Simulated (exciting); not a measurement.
## Core excitons at the Br K edge of CsBr

Wanted: the near-edge spectrum and the bound core excitons at the Br K edge of CsBr.

Method: X-ray absorption, core-level Bethe-Salpeter equation, exchange and statically screened direct term, Tamm-Dancoff, all-electron LAPW+lo PBE, in exciting sodium.

Most raw output is cut from this account.

The database entry behind the starting cell differs from later determinations by our own check (0.1 to 0.3 % short, probably kX units), so it need not match the best structure at ambient conditions.

## 1. Starting point

The structure is cubic, space group Pm-3m (No. 221). Conventional cell: a = 4.286 Å, b = 4.286 Å, c = 4.286 Å, α = 90.00°, β = 90.00°, γ = 90.00°. Nearest to Cs lie 8 Br at 3.71 Å. Nearest to Br lie 8 Cs at 3.71 Å. Farther neighbours and most contacts between anions are not listed.

Coordinates:

```xyz
2
Lattice="4.2860 0.0000 0.0000 0.0000 4.2860 0.0000 0.0000 0.0000 4.2860" Properties=species:S:1:pos:R:3 pbc="T T T"
Cs    0.0000    0.0000    0.0000
Br    2.1430    2.1430    2.1430
```

Differences between curves are given as r.m.s. difference over r.m.s. height.

## 2. The self-consistent potential

The species files are the program's own, with muffin-tin radii set in the input.

File input.xml:

```
<input>
  <title>CsBr</title>
  <structure speciespath="." autormt="false" epslat="1.0e-5">
    <crystal>
      <basevect>8.0993661687 0.0000000000 0.0000000000</basevect>
      <basevect>0.0000000000 8.0993661687 0.0000000000</basevect>
      <basevect>0.0000000000 0.0000000000 8.0993661687</basevect>
    </crystal>
    <species speciesfile="Cs.xml" rmt="2.464">
      <atom coord="0.0000000000 0.0000000000 0.0000000000"/>
    </species>
    <species speciesfile="Br.xml" rmt="2.300">
      <atom coord="0.5000000000 0.5000000000 0.5000000000"/>
    </species>
  </structure>
  <groundstate do="fromscratch" xctype="GGA_PBE" ngridk="3 3 3" rgkmax="7" gmaxvr="14" nempty="8" swidth="0.001" maxscl="100" epsengy="1e-5"/>
</input>
```

Command:

```bash
$ OMP_NUM_THREADS=1 mpirun -n 2 exciting
```

Wall time 81 s (2 MPI ranks of Intel Xeon at 2.50GHz (Skylake/Cascade Lake), shared host).

The warnings file holds hints only, no warning.

The mesh shows a gap of 4.54 eV. Core levels (Dirac, from the valence top):

```
atom  level  energy (eV)
  Br  2s1/2      -1723.8
  Br  2p1/2      -1551.4
  Br  2p3/2      -1503.9
  Br  3s1/2       -229.5
  Br  3p1/2       -169.6
  Br  3p3/2       -162.7
```

## 3. A richer basis for the empty states

Each species file gets more local orbitals, built from u and its energy derivative at 0.15 Ha and u at 0.9 Ha.

input.xml is that of step 2.

File SPECIES.xml, added lines:

```
<lo l="L">  <!-- L = 0, 1, 2, and 3 from Cs on -->
  <wf matchingOrder="0" trialEnergy="0.1500" searchE="false"/>
  <wf matchingOrder="1" trialEnergy="0.1500" searchE="false"/>
  <wf matchingOrder="0" trialEnergy="0.9000" searchE="false"/>
</lo>
```

Command:

```bash
$ OMP_NUM_THREADS=1 mpirun -n 2 exciting
```

The job ended after 74 s (2 MPI ranks).

Against the first ground state the total energy moves by -6 meV an atom and the gap by -0.01 eV.

## 4. Screening, kernels and BSE for Br atom 2

The absorber has 8 Cs at 3.71 Å (cubic, site symmetry m-3m).

input.xml, as its differences from that of step 3:

```diff
@@ -15,3 +15,20 @@
   </structure>
-  <groundstate do="fromscratch" xctype="GGA_PBE" ngridk="3 3 3" rgkmax="7" gmaxvr="14" nempty="8" swidth="0.001" maxscl="100" epsengy="1e-5"/>
+  <groundstate do="skip" xctype="GGA_PBE" ngridk="3 3 3" rgkmax="7" gmaxvr="14" nempty="8" swidth="0.001" maxscl="100" epsengy="1e-5"/>
+  <xs xstype="BSE" ngridk="4 4 4" ngridq="4 4 4" vkloff="0.097 0.273 0.493" rgkmax="7" nempty="44" gqmax="3" lmaxapwwf="5" lmaxemat="2" broad="0.04630" tevout="true">
+    <energywindow intv="488.678 490.295" points="439"/>
+    <screening screentype="full" nempty="67"/>
+    <BSE xas="true" xasspecies="2" xasatom="1" xasedge="K" bsetype="singlet" nstlxas="1 40"/>
+    <qpointset>
+      <qpoint>0 0 0</qpoint>
+    </qpointset>
+    <plan>
+      <doonly task="xsgeneigvec"/>
+      <doonly task="writepmatxs"/>
+      <doonly task="scrgeneigvec"/>
+      <doonly task="scrwritepmat"/>
+      <doonly task="screen"/>
+      <doonly task="scrcoulint"/>
+      <doonly task="exccoulint"/>
+    </plan>
+  </xs>
 </input>
```

File input.xml for the last start (plan only):

```
  <plan>
    <doonly task="bse"/>
  </plan>
```

Command:

```bash
$ OMP_NUM_THREADS=1 mpirun -n 2 exciting
$ OMP_NUM_THREADS=2 exciting
```

It took 1.5 h on 2 MPI ranks.

Wall time by task: xsgeneigvec 18 s, writepmatxs 34 s, scrgeneigvec 11 s, scrwritepmat 7.2 s, screen 7.2 min, scrcoulint 28 min, exccoulint 49 min, bse 4.6 min.

The Br K spectrum of Br atom 2 (energy from the Kohn–Sham onset, core level to the lowest empty state found on the meshes used, 13309.61 eV; the ground-state mesh sets it, and the shifted mesh has its lowest transition 0.48 eV above it; Im ε scaled to the maximum of the singlet run; cut below the end of the band set):

```csv
E (eV),Im ε
-9.5,0.03
-9.0,0.03
-8.5,0.03
-8.0,0.03
-7.5,0.04
-7.0,0.04
-6.5,0.05
-6.0,0.05
-5.5,0.06
-5.0,0.07
-4.5,0.08
-4.0,0.10
-3.5,0.12
-3.0,0.15
-2.5,0.19
-2.0,0.24
-1.5,0.33
-1.0,0.47
-0.5,0.66
0.0,0.86
0.5,0.98
1.0,1.00
1.5,0.96
2.0,0.87
2.5,0.75
3.0,0.63
3.5,0.54
4.0,0.46
4.5,0.42
5.0,0.41
5.5,0.42
6.0,0.45
6.5,0.46
7.0,0.44
7.5,0.42
8.0,0.40
8.5,0.38
9.0,0.36
9.5,0.33
10.0,0.31
10.5,0.30
11.0,0.31
11.5,0.35
12.0,0.40
12.5,0.44
13.0,0.46
13.5,0.49
14.0,0.52
14.5,0.54
15.0,0.54
15.5,0.54
16.0,0.52
16.5,0.50
17.0,0.46
17.5,0.42
18.0,0.39
18.5,0.37
19.0,0.35
19.5,0.34
20.0,0.31
20.5,0.29
21.0,0.26
21.5,0.24
22.0,0.22
22.5,0.21
```

Maxima (height): 0.8 eV (1.00), 6.4 eV (0.46) and 15.1 eV (0.54).

The Hamiltonian has 5120 rows. The lowest groups of eigenvalues and the brightest ones, on the scale above (the program counts from the shifted mesh's onset, 0.48 eV higher). Core spinors bring spin-forbidden partners, so dark means forbidden by spin or by symmetry, and the shifted mesh splits states that symmetry would keep together:

```
energy (eV)  states within 10 meV  relative strength
     -1.052                     2             6.2e-4
     -0.467                     2             0.0050
     -0.364                     2             0.0061
     -0.197                     2               0.32
     -0.112                     4               0.16
     -0.094                     2              0.012
      0.064                     2               0.33
      0.139                     2               0.69
      0.227                     2               1.00
      0.301                     2               0.28
      1.709                     4               0.28
     16.447                     2               0.28
```

## 5. Independent particles

input.xml, as its differences from that of step 4:

```diff
@@ -19,3 +19,3 @@
     <screening screentype="full" nempty="67"/>
-    <BSE xas="true" xasspecies="2" xasatom="1" xasedge="K" bsetype="singlet" nstlxas="1 40"/>
+    <BSE xas="true" xasspecies="2" xasatom="1" xasedge="K" bsetype="IP" nstlxas="1 40"/>
     <qpointset>
@@ -24,9 +24,3 @@
     <plan>
-      <doonly task="xsgeneigvec"/>
-      <doonly task="writepmatxs"/>
-      <doonly task="scrgeneigvec"/>
-      <doonly task="scrwritepmat"/>
-      <doonly task="screen"/>
-      <doonly task="scrcoulint"/>
-      <doonly task="exccoulint"/>
+      <doonly task="bse"/>
     </plan>
```

Command:

```bash
$ OMP_NUM_THREADS=2 exciting
```

Wall time 4.5 s (2 threads).

Maxima (height): 3.9 eV (0.67), 7.8 eV (0.46) and 18.0 eV (0.64). The spectrum differs from the singlet run by 56 % r.m.s. Moving the earlier curve by +3.0 eV leaves 27 %. The highest maximum lies at 3.9 eV (0.67), against 0.8 eV (1.00).

## 6. Exchange alone

input.xml, as its differences from that of step 5:

```diff
@@ -19,3 +19,3 @@
     <screening screentype="full" nempty="67"/>
-    <BSE xas="true" xasspecies="2" xasatom="1" xasedge="K" bsetype="IP" nstlxas="1 40"/>
+    <BSE xas="true" xasspecies="2" xasatom="1" xasedge="K" bsetype="RPA" nstlxas="1 40"/>
     <qpointset>
```

Command:

```bash
$ OMP_NUM_THREADS=2 exciting
```

The job ended after 6 min (2 threads).

Maxima (height): 3.9 eV (0.67), 7.8 eV (0.46) and 18.0 eV (0.64). The spectrum is that of the independent-particle run within 1 %.

## 7. Shipped basis

Changed against the first singlet run: added local orbitals (Ha) from 0.9 to none.

input.xml, as its differences from that of step 6:

```diff
@@ -17,5 +17,5 @@
   <xs xstype="BSE" ngridk="4 4 4" ngridq="4 4 4" vkloff="0.097 0.273 0.493" rgkmax="7" nempty="44" gqmax="3" lmaxapwwf="5" lmaxemat="2" broad="0.04630" tevout="true">
-    <energywindow intv="488.678 490.295" points="439"/>
+    <energywindow intv="488.677 490.294" points="439"/>
     <screening screentype="full" nempty="67"/>
-    <BSE xas="true" xasspecies="2" xasatom="1" xasedge="K" bsetype="RPA" nstlxas="1 40"/>
+    <BSE xas="true" xasspecies="2" xasatom="1" xasedge="K" bsetype="singlet" nstlxas="1 40"/>
     <qpointset>
@@ -24,3 +24,9 @@
     <plan>
-      <doonly task="bse"/>
+      <doonly task="xsgeneigvec"/>
+      <doonly task="writepmatxs"/>
+      <doonly task="scrgeneigvec"/>
+      <doonly task="scrwritepmat"/>
+      <doonly task="screen"/>
+      <doonly task="scrcoulint"/>
+      <doonly task="exccoulint"/>
     </plan>
```

Command:

```bash
$ OMP_NUM_THREADS=1 mpirun -n 2 exciting
```

The job ended after 64 min (2 MPI ranks).

The run was cut off at its time limit.

## 8. The levels of theory side by side

| level | curve passes 0.15 (eV) | highest maximum (eV) | its height |
| --- | --- | --- | --- |
| IP | 0.1 | 3.9 | 0.67 |
| RPA | 0.1 | 3.9 | 0.67 |
| singlet | -2.9 | 0.8 | 1.00 |

```csv
E (eV),IP,RPA,singlet
-9.0,0.02,0.02,0.03
-8.0,0.02,0.02,0.03
-7.0,0.02,0.02,0.04
-6.0,0.02,0.02,0.05
-5.0,0.03,0.03,0.07
-4.0,0.04,0.04,0.10
-3.0,0.05,0.05,0.15
-2.0,0.06,0.06,0.24
-1.0,0.09,0.09,0.47
0.0,0.15,0.15,0.86
1.0,0.26,0.26,1.00
2.0,0.41,0.41,0.87
3.0,0.58,0.58,0.63
4.0,0.66,0.66,0.46
5.0,0.56,0.56,0.41
6.0,0.44,0.44,0.45
7.0,0.44,0.44,0.44
8.0,0.46,0.46,0.40
9.0,0.44,0.44,0.36
10.0,0.43,0.43,0.31
11.0,0.35,0.35,0.31
12.0,0.29,0.29,0.40
13.0,0.32,0.32,0.46
14.0,0.39,0.39,0.52
15.0,0.45,0.45,0.54
16.0,0.53,0.53,0.52
17.0,0.61,0.61,0.46
18.0,0.64,0.64,0.39
19.0,0.61,0.61,0.35
20.0,0.59,0.59,0.31
21.0,0.56,0.56,0.26
22.0,0.49,0.49,0.22
```

## 9. Summary of results

```json
{"absorber and edge": "Br K, atom 2", "surroundings": "8 Cs at 3.71 Å (cubic, site symmetry m-3m)", "first bright state": "-0.20 eV from the Kohn–Sham onset, on this mesh", "highest maximum": "0.8 eV", "cost of the BSE run": "1.5 h on 2 MPI ranks of Intel Xeon at 2.50GHz (Skylake/Cascade Lake), shared host; the last task ran on as many threads"}
```

In words: Is a core exciton bound? Undecided on this mesh: the first bright state (over 5 % of the brightest) lies at -0.20 eV from the Kohn–Sham onset and at -0.68 eV from the lowest bare transition of its own mesh; weaker or dark states reach down to -1.05 eV. Exchange alone changes the independent-particle spectrum by 0.0 % r.m.s. Binding energies aren't converged on 64 k points, and fine structure above the first lines is partly noise of the mesh. The kernel cutoff is low for a compact core orbital, so the effect of exchange is a lower bound. The zero comes from the unshifted 3×3×3 ground-state mesh; it is exact only where the band minimum lies on that mesh. The Kohn–Sham onset, 13310 eV, is no photon energy: the scale needs a rigid shift. Bands and screening come from semilocal DFT, whose small gap overscreens. Vibrations and energy-dependent lifetimes are left out. The structure is a published determination, not relaxed.

[Logs are printed without paths, hosts, clocks, repeated set-up lines and the standing remarks that a program may print on its own settings, such as how far it seeks lower states.]

[Hosts, paths, dates, database ids (printed as entryN), source tags and the programs' standing remarks are cut or masked in the printed files.]
